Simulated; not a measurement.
# Meshes and cutoff for the phonons of Li2O (Fm-3m), part 2 of 3

How do the frequencies of Li2O (Fm-3m) move with q mesh, k mesh and cutoff?

DFT PBE, scalar-relativistic, plane waves, PAW.

So far, highest frequency on the path or at a solved wavevector (cm⁻¹): step 3 (phonons on a q mesh) 714; step 4 (q mesh 2×2×2) 714; step 5 (k-mesh 9×9×9, q mesh 3×3×3) 711. The relaxed cell has a = 4.626 Å (conventional setting).

## Step 6: Another k mesh, k-mesh 2×2×2, q mesh 2×2×2

The k mesh is changed to 2×2×2 on a small fixed q mesh, to find the coarsest that serves.

Input file input.yaml:

```yaml
crystal:
  lattice:
    - [1.6354877186, 0.9442492746, 2.6711472054]
    - [-1.6354877186, 0.9442492746, 2.6711472054]
    - [0.0, -1.8884985492, 2.6711472055]
  atoms:
    - { symbol: Li, position: [0.250011705, 0.250011705, 0.250011705] }
    - { symbol: Li, position: [0.749988295, 0.749988295, 0.749988295] }
    - { symbol: O, position: [0.0, 0.0, 0.0] }
kpoints:
  mp_grid: { grid: [2, 2, 2] }
hamiltonian:
  xc: pbe
scf:
  occupations: { method: fixed }
output:
  eigenvalues: true
phonons:
  method: dfpt
  dielectric: true
  rigid_motions: translations
  qmesh: [2, 2, 2]
  temperatures: { t_max: 1000, t_step: 50 }
  qpath:
    path:
      - [[0.0, 0.0, 0.0], [0.5, 0.50005078, 5.078e-05], [0.62501269, 0.62507617, 0.25006348]]
      - [[0.75003809, 0.37511427, 0.37507618], [0.0, 0.0, 0.0], [0.50002539, 0.50007618, 0.50005078], [0.75002539, 0.50010157, 0.25007618], [0.5, 0.50005078, 5.078e-05]]
    npoints: 10
```

Started as:

```
$ dft run input.yaml --threads 4 --pin off --max-ram 7168MiB --backend cpu --events-out ev --progress --plain --runs-dir out
```

Numbers of over 12 decimals in the logs are rounded to 6 here.

Log:

```text
[...]
Crystal: 3 atoms, lattice volume = 24.750 Å³
Basis set: ecut = 420 eV, 531 PW (Γ), exchange–correlation on 48×48×48 points (8 copies of the dense FFT grid, shifted against one another)
Bands: 10, of which v1, the nominal top of the filled ones, is band 6 counted from 1 (5 counted from 0)
Symmetry: 12 space group operations
k-points: 6 of 8 (irreducible under 2 space group operations)
[...]
SCF iter   1: F=—  HF=-979.481002 eV  |F-HF|=—  |Δ(HF+E_count)|=         —  Δρ=1.47e-2  dr2=5.94e-2  ethr=1.77e-3  ⟨swp⟩=3.8  Hψ=310  notcnv=0  defer=8
[...]
SCF iter   7: F=-979.467629 eV  HF=-979.467629 eV  |F-HF|=2.10e-11  |Δ(HF+E_count)|=  7.61e-10  Δρ=2.14e-7  dr2=6.97e-12  ethr=1.00e-12  ⟨swp⟩=6.0  Hψ=283  notcnv=0
SCF 1 converged in 7 iterations: F = -979.467629 eV  dr2 = 6.97e-12
[...]
DFPT response loops at Γ: preconditioner auto → none (the input reference at scf.mixing.eps_inf says where Resta's filter doesn't serve); β = 0.50; Broyden in place of MSR1
── the response to a field inside a basis, on 6×6×6 k-points: an SCF that follows is theirs, and a resumed run solves both again ──
Bands: 7, of which v1, the nominal top of the filled ones, is band 6 counted from 1 (5 counted from 0)
k-points: 28 of 216
[...]
Eigensolver: Dense (28 Hₖ)
SCF iter   1: F=—  HF=-979.881325 eV  |F-HF|=—  |Δ(HF+E_count)|=         —  Δρ=1.54e-2  dr2=6.59e-2  ethr=1.00e-1
[...]
SCF iter   5: F=-979.867508 eV  HF=-979.867508 eV  |F-HF|=5.94e-8  |Δ(HF+E_count)|=   3.54e-6  Δρ=1.85e-5  dr2=3.46e-8  ethr=1.86e-8
SCF 1 converged in 5 iterations: F = -979.867508 eV  dr2 = 3.46e-8
[...]
WARN: field response: ε∞ stands inside a basis, on 6×6×6 points; the force constants stand on the 2×2×2 k-mesh, whose period is 8.84 times the interband length at k = (0.0000, 0.0000, 0.0000), direct gap 5.087 eV, under 14: take them and everything formed from them as unconverged, and compare with a denser kpoints.mp_grid
[...]
SCF converged after 7 iterations
Free energy (F): -979.467629 eV
[...]
Internal energy: -979.467629 eV  (E = F + TS)
E sigma→0 (E₀):  -979.467629 eV
Fermi energy:    3.206776 eV
[...]
--- Band table (eV; the first three rows and the last of 6) ---
[...]
--- Phonons (Γ-DFPT): 4 representative perturbations + reference, on 6 of 8 k-points (Σ response iterations 14) ---
  k mesh reduced under 2 symmetry operations, with k and −k counted as one. Each operation leaves every solved perturbation unchanged. A smaller set is not considered because the run solves the response to a homogeneous field
  ASR residual: 8.487e-5 → 0.000e0 eV/Å²; symmetrization residual: 2.211e-4 eV/Å²
  ASR residual per site (eV/Å²): 8.49e-5 8.49e-5 1.80e-5
  Γ frequencies (cm⁻¹): 0.00 0.00 0.00 347.36 347.85 347.85 522.61 522.73 522.73
  ε∞ (high-frequency dielectric tensor):
        2.915951     0.000000     0.000000
        0.000000     2.915951     0.000000
        0.000000     0.000000     2.916570
  ε⁰ (static dielectric tensor: ions relaxed, cell fixed):
       10.161491     0.000000    -0.000000
        0.000000    10.161491     0.000000
       -0.000000     0.000000    10.175768
  ε⁰ − ε∞ (ionic part):
        7.245540     0.000000    -0.000000
        0.000000     7.245540     0.000000
       -0.000000     0.000000     7.259198
  softest optical mode at Γ: 347.36 cm⁻¹; the repairs (sum rule, projections) moved no ω² at Γ by more than (9.02 cm⁻¹)²
  Born effective charges Z* (e; rows j = field, columns β = displacement):
    site 0:
         0.90518   -0.00000   -0.00000
         0.00000    0.90518   -0.00000
         0.00000   -0.00000    0.90477
    site 1:
         0.90518   -0.00000    0.00000
         0.00000    0.90518   -0.00000
         0.00000   -0.00000    0.90477
    site 2:
        -1.81037    0.00000    0.00000
         0.00000   -1.81037    0.00000
         0.00000    0.00000   -1.80953
  Z* charge neutrality: 1.596e-3 e pre-enforcement
  solved inside a basis spanned on kpoints, on 6×6×6 k-points, its susceptibility summed on 8×8×8: ε∞ is read to err by 6.6e-3, Z* by 3.1e-2 e (field_mesh: kpoints solves on kpoints); Z* is corrected for what the basis lacks
  optical modes at Γ without the LO–TO term, one row a degenerate level:
      ω (cm⁻¹)  modes    IR ((D/Å)²/amu)
        347.36      1            10.1643
        347.85      2            20.3474
        522.61      1             0.0000
        522.73      2             0.0000
  optical modes at Γ + LO–TO along q̂ = [1.0000, 0.0000, 0.0000]:
      ω (cm⁻¹)  modes    IR ((D/Å)²/amu)
        347.36      1            10.1643
        347.85      1            10.1737
        522.61      1             0.0000
        522.73      2             0.0000
        649.35      1            10.1737
  optical modes at Γ + LO–TO along q̂ = [0.0000, 1.0000, 0.0000]:
      ω (cm⁻¹)  modes    IR ((D/Å)²/amu)
        347.36      1            10.1643
        347.85      1            10.1737
        522.61      1             0.0000
        522.73      2             0.0000
        649.35      1            10.1737
  optical modes at Γ + LO–TO along q̂ = [0.0000, 0.0000, 1.0000]:
      ω (cm⁻¹)  modes    IR ((D/Å)²/amu)
        347.85      2            20.3474
        522.61      1             0.0000
        522.73      2             0.0000
        648.83      1            10.1643
--- Phonons (arbitrary-q DFPT): 4 irreducible q on the 2×2×2 mesh ---
[...]
interpolated dispersion: 63 rows × 9 modes
[...]
```

It took 6.1 s on 4 threads of Arm Neoverse V1, shared host; peak memory 0.39 GiB.

The run finished; it serves as a test, and its numbers are not taken as the result.

## Step 7: Another k mesh, k-mesh 4×4×4, q mesh 2×2×2

The k mesh is changed to 4×4×4 on a small fixed q mesh, to find the coarsest that serves.

input.yaml: that of step 6 with these lines changed.

```diff
@@ -10,3 +10,3 @@
 kpoints:
-  mp_grid: { grid: [2, 2, 2] }
+  mp_grid: { grid: [4, 4, 4] }
 hamiltonian:
```

Log:

```text
[...]
Crystal: 3 atoms, lattice volume = 24.750 Å³
Basis set: ecut = 420 eV, 531 PW (Γ), exchange–correlation on 48×48×48 points (8 copies of the dense FFT grid, shifted against one another)
Bands: 10, of which v1, the nominal top of the filled ones, is band 6 counted from 1 (5 counted from 0)
Symmetry: 12 space group operations
k-points: 24 of 64 (irreducible under 2 space group operations, time reversal used)
[...]
SCF iter   1: F=—  HF=-979.860114 eV  |F-HF|=—  |Δ(HF+E_count)|=         —  Δρ=5.39e-4  dr2=2.18e-5  ethr=1.77e-3  ⟨swp⟩=4.0  Hψ=1258  notcnv=0  defer=34
[...]
SCF iter   8: F=-979.860010 eV  HF=-979.860010 eV  |F-HF|=6.65e-11  |Δ(HF+E_count)|=  3.07e-10  Δρ=6.52e-7  dr2=8.65e-11  ethr=1.00e-12  ⟨swp⟩=4.6  Hψ=1114  notcnv=0
SCF 1 converged in 8 iterations: F = -979.860010 eV  dr2 = 8.65e-11
[...]
Bands: 7, of which v1, the nominal top of the filled ones, is band 6 counted from 1 (5 counted from 0)
k-points: 28 of 216
[...]
Eigensolver: Dense (28 Hₖ)
SCF iter   1: F=—  HF=-979.866089 eV  |F-HF|=—  |Δ(HF+E_count)|=         —  Δρ=5.91e-4  dr2=1.71e-5  ethr=1.00e-1
[...]
SCF iter   4: F=-979.866109 eV  HF=-979.866109 eV  |F-HF|=2.49e-8  |Δ(HF+E_count)|=   8.26e-7  Δρ=1.41e-5  dr2=1.06e-8  ethr=2.58e-8
SCF 1 converged in 4 iterations: F = -979.866109 eV  dr2 = 1.06e-8
[...]
SCF converged after 8 iterations
Free energy (F): -979.860010 eV
[...]
Internal energy: -979.860010 eV  (E = F + TS)
E sigma→0 (E₀):  -979.860010 eV
Fermi energy:    2.905500 eV
[...]
--- Band table (eV; the first three rows and the last of 24) ---
[...]
ASR residual: 7.651e-4 → 0.000e0 eV/Å²; symmetrization residual: 1.286e-4 eV/Å²
  ASR residual per site (eV/Å²): 7.85e-5 7.85e-5 7.65e-4
  Γ frequencies (cm⁻¹): 0.00 0.00 0.00 420.99 421.40 421.40 519.61 519.72 519.72
  ε∞ (high-frequency dielectric tensor):
        2.916287     0.000000    -0.000000
        0.000000     2.916287    -0.000000
        0.000000    -0.000000     2.916227
  ε⁰ (static dielectric tensor: ions relaxed, cell fixed):
        7.848659    -0.000000     0.000000
       -0.000000     7.848659     0.000000
        0.000000     0.000000     7.853478
  ε⁰ − ε∞ (ionic part):
        4.932372    -0.000000     0.000000
       -0.000000     4.932372     0.000000
        0.000000     0.000000     4.937251
[...]
Born effective charges Z* (e; rows j = field, columns β = displacement):
    site 0:
         0.90476   -0.00000    0.00000
         0.00000    0.90476   -0.00000
         0.00000   -0.00000    0.90433
    site 1:
         0.90476   -0.00000    0.00000
         0.00000    0.90476   -0.00000
         0.00000   -0.00000    0.90433
    site 2:
        -1.80951    0.00000    0.00000
         0.00000   -1.80951    0.00000
        -0.00000    0.00000   -1.80865
  Z* charge neutrality: 2.672e-3 e pre-enforcement
[...]
optical modes at Γ without the LO–TO term, one row a degenerate level:
      ω (cm⁻¹)  modes    IR ((D/Å)²/amu)
        420.99      1            10.1544
        421.40      2            20.3282
        519.61      1             0.0000
        519.72      2             0.0000
  optical modes at Γ + LO–TO along q̂ = [1.0000, 0.0000, 0.0000]:
      ω (cm⁻¹)  modes    IR ((D/Å)²/amu)
        420.99      1            10.1544
        421.40      1            10.1641
        519.61      1             0.0000
        519.72      2             0.0000
        691.32      1            10.1641
  optical modes at Γ + LO–TO along q̂ = [0.0000, 1.0000, 0.0000]:
      ω (cm⁻¹)  modes    IR ((D/Å)²/amu)
        420.99      1            10.1544
        421.40      1            10.1641
        519.61      1             0.0000
        519.72      2             0.0000
        691.32      1            10.1641
  optical modes at Γ + LO–TO along q̂ = [0.0000, 0.0000, 1.0000]:
      ω (cm⁻¹)  modes    IR ((D/Å)²/amu)
        421.40      2            20.3282
        519.61      1             0.0000
        519.72      2             0.0000
        690.87      1            10.1544
--- Phonons (arbitrary-q DFPT): 4 irreducible q on the 2×2×2 mesh ---
[...]
interpolated dispersion: 63 rows × 9 modes
[...]
```

It took 6.3 s on 4 threads; peak memory 0.36 GiB; 21 s of CPU time.

The run finished; it serves as a test, and its numbers are not taken as the result.

## Step 8: Another k mesh, k-mesh 6×6×6, q mesh 2×2×2

The k mesh is changed to 6×6×6 on a small fixed q mesh, to find the coarsest that serves.

input.yaml: that of step 7 with these lines changed.

```diff
@@ -10,3 +10,3 @@
 kpoints:
-  mp_grid: { grid: [4, 4, 4] }
+  mp_grid: { grid: [6, 6, 6] }
 hamiltonian:
```

Log:

```text
[...]
Crystal: 3 atoms, lattice volume = 24.750 Å³
Basis set: ecut = 420 eV, 531 PW (Γ), exchange–correlation on 48×48×48 points (8 copies of the dense FFT grid, shifted against one another)
Bands: 10, of which v1, the nominal top of the filled ones, is band 6 counted from 1 (5 counted from 0)
Symmetry: 12 space group operations
k-points: 68 of 216 (irreducible under 2 space group operations, time reversal used)
[...]
ω (cm⁻¹)  modes    IR ((D/Å)²/amu)
[...]
optical modes at Γ + LO–TO along q̂ = [0.0000, 0.0000, 1.0000]:
      ω (cm⁻¹)  modes    IR ((D/Å)²/amu)
        422.32      2            20.3280
        519.36      1             0.0000
        519.47      2             0.0000
        691.41      1            10.1537
--- Phonons (arbitrary-q DFPT): 4 irreducible q on the 2×2×2 mesh ---
[...]
interpolated dispersion: 63 rows × 9 modes
[...]
[key lines of the parts left out:]
SCF converged after 8 iterations
Free energy (F): -979.862707 eV
Fermi energy:    2.901309 eV
```

Elapsed: 11 s, on 4 threads; peak memory 0.42 GiB.

A gap read on the k-mesh alone can miss the band edges.

Frequencies (cm⁻¹) solved at each irreducible wavevector; negative means imaginary. Frequencies by wavevector, by row:

```tsv
q in reciprocal lattice units	star	mode 1	mode 2	mode 3	mode 4	mode 5	mode 6	mode 7	mode 8	mode 9
0 0 0	1	0	0	0	421.9	422.3	422.3	519.4	519.5	519.5
0 0 -0.5	3	275	275.1	394.3	440.1	440.1	452.7	453	554.7	557.4
0 -0.5 -0.5	3	215.1	260.4	260.6	356.4	356.6	460.1	573.4	573.5	714.4
-0.5 -0.5 -0.5	1	275	275	393.9	440.2	440.2	452.9	452.9	554.8	557.2
```

The highest optical mode at the zone centre (no LO-TO term) is 519.5 cm⁻¹, +0.0 cm⁻¹ against the base run.

## Step 9: Another k mesh, q mesh 2×2×2

The k mesh is changed to 8×8×8 on a small fixed q mesh, to find the coarsest that serves.

input.yaml: that of step 8 with these lines changed.

```diff
@@ -10,3 +10,3 @@
 kpoints:
-  mp_grid: { grid: [6, 6, 6] }
+  mp_grid: { grid: [8, 8, 8] }
 hamiltonian:
```

Log:

```text
[...]
Crystal: 3 atoms, lattice volume = 24.750 Å³
Basis set: ecut = 420 eV, 531 PW (Γ), exchange–correlation on 48×48×48 points (8 copies of the dense FFT grid, shifted against one another)
Bands: 10, of which v1, the nominal top of the filled ones, is band 6 counted from 1 (5 counted from 0)
Symmetry: 12 space group operations
[...]
ω (cm⁻¹)  modes    IR ((D/Å)²/amu)
[...]
optical modes at Γ + LO–TO along q̂ = [0.0000, 0.0000, 1.0000]:
      ω (cm⁻¹)  modes    IR ((D/Å)²/amu)
        422.33      2            20.3494
        519.34      1             0.0000
        519.45      2             0.0000
        691.89      1            10.1756
--- Phonons (arbitrary-q DFPT): 4 irreducible q on the 2×2×2 mesh ---
[...]
interpolated dispersion: 63 rows × 9 modes
[...]
[key lines of the parts left out:]
SCF converged after 8 iterations
Free energy (F): -979.862748 eV
Fermi energy:    2.901213 eV
```

Wall time 18 s (4 threads); peak memory 0.5 GiB; 66 s of CPU time.

The highest optical mode at the zone centre (no LO-TO term) is 519.5 cm⁻¹, +0.0 cm⁻¹ against the base run.

## Step 10: Another k mesh, k-mesh 12×12×12, q mesh 2×2×2

The k mesh is changed to 12×12×12 on a small fixed q mesh, to find the coarsest that serves.

input.yaml: that of step 9 with these lines changed.

```diff
@@ -10,3 +10,3 @@
 kpoints:
-  mp_grid: { grid: [8, 8, 8] }
+  mp_grid: { grid: [12, 12, 12] }
 hamiltonian:
```

Log:

```text
[...]
Crystal: 3 atoms, lattice volume = 24.750 Å³
Basis set: ecut = 420 eV, 531 PW (Γ), exchange–correlation on 48×48×48 points (8 copies of the dense FFT grid, shifted against one another)
Bands: 10, of which v1, the nominal top of the filled ones, is band 6 counted from 1 (5 counted from 0)
Symmetry: 12 space group operations
[...]
ω (cm⁻¹)  modes    IR ((D/Å)²/amu)
[...]
optical modes at Γ + LO–TO along q̂ = [0.0000, 0.0000, 1.0000]:
      ω (cm⁻¹)  modes    IR ((D/Å)²/amu)
        422.32      2            20.3493
        519.34      1             0.0000
        519.45      2             0.0000
        691.87      1            10.1755
--- Phonons (arbitrary-q DFPT): 4 irreducible q on the 2×2×2 mesh ---
[...]
interpolated dispersion: 63 rows × 9 modes
[...]
[key lines of the parts left out:]
SCF converged after 8 iterations
Free energy (F): -979.862801 eV
Fermi energy:    2.901220 eV
```

Run time: 52 s. Hardware: 4 threads; peak memory 0.93 GiB; 3.3 min of CPU time.

Frequencies (cm⁻¹) solved at each irreducible wavevector; negative means imaginary. Frequencies by wavevector, by row:

```tsv
q in reciprocal lattice units	star	mode 1	mode 2	mode 3	mode 4	mode 5	mode 6	mode 7	mode 8	mode 9
0 0 0	1	0	0	0	421.9	422.3	422.3	519.3	519.5	519.5
0 0 -0.5	3	275	275.1	394.3	440.1	440.1	452.7	453	554.7	557.4
0 -0.5 -0.5	3	215.1	260.3	260.6	356.4	356.6	460.1	573.4	573.5	714.4
-0.5 -0.5 -0.5	1	275	275	393.9	440.2	440.2	452.9	452.9	554.7	557.2
```

The highest optical mode at the zone centre (no LO-TO term) is 519.5 cm⁻¹, +0.0 cm⁻¹ against the base run.

## Step 11: Side by side

Times are for 4 threads of Arm Neoverse V1, shared host. The runs compared:

```tsv
no.	k-mesh	lowest mode on the q mesh (acoustic modes at Γ apart) (cm⁻¹)	highest frequency on the path or at a solved wavevector (cm⁻¹)	time	memory (GiB)
1	6×6×6	215.1	714.4	11 s	0.42
2	8×8×8	215.1	714.4	18 s	0.50
3	12×12×12	215.1	714.4	52 s	0.93
```

The runs together. Table of phonon density of states by wavenumber; read off at these points; values in 1/cm⁻¹/cell:

```tsv
wavenumber (cm⁻¹)	6×6×6	8×8×8 = 12×12×12
5	0	0
25	3.0e-5	3.0e-5
55	2.5e-4	2.5e-4
75	4.9e-4	4.9e-4
105	0.00104	0.00104
125	0.00155	0.00154
155	0.00259	0.00259
175	0.00361	0.00361
205	0.00601	0.00601
225	0.0188	0.0188
235	0.0210	0.0210
245	0.0170	0.0170
265	0.0224	0.0224
275	0.0215	0.0215
295	0.0174	0.0174
325	0.0135	0.0135
345	0.0202	0.0202
375	0.0398	0.0398
395	0.0304	0.0304
425	0.0229	0.0229
435	0.0317	0.0317
445	0.0214	0.0214
475	0.0154	0.0154
495	0.0132	0.0132
515	0.0135	0.0135
545	0.0154	0.0154
565	0.0157	0.0157
575	0.0176	0.0176
595	0.0135	0.0135
615	0.0111	0.0111
645	0.0114	0.0114
665	0.0108	0.0108
695	0.00575	0.00585
715	5.7e-4	5.6e-4
```

The runs together, line C_V. C_V, 6×6×6 = 8×8×8 = 12×12×12 against temperature:

```tsv
temperature (K)	C_V, 6×6×6 = 8×8×8 = 12×12×12 (J/mol-atom/K)
0	0
50	0.44
100	3.84
150	8.62
200	12.7
250	15.7
300	17.9
350	19.4
400	20.5
450	21.3
500	21.9
550	22.4
600	22.8
650	23.1
700	23.3
750	23.5
800	23.7
850	23.8
900	23.9
950	24.0
1000	24.1
```

[end of part 2 of 3]

[Logs are printed without paths, hosts, clocks, repeated set-up lines and the standing remarks that a program may print on its own settings, such as how far it seeks lower states.]

[Hosts, paths, dates, database ids (printed as entryN), source tags and the programs' standing remarks are cut or masked in the printed files.]
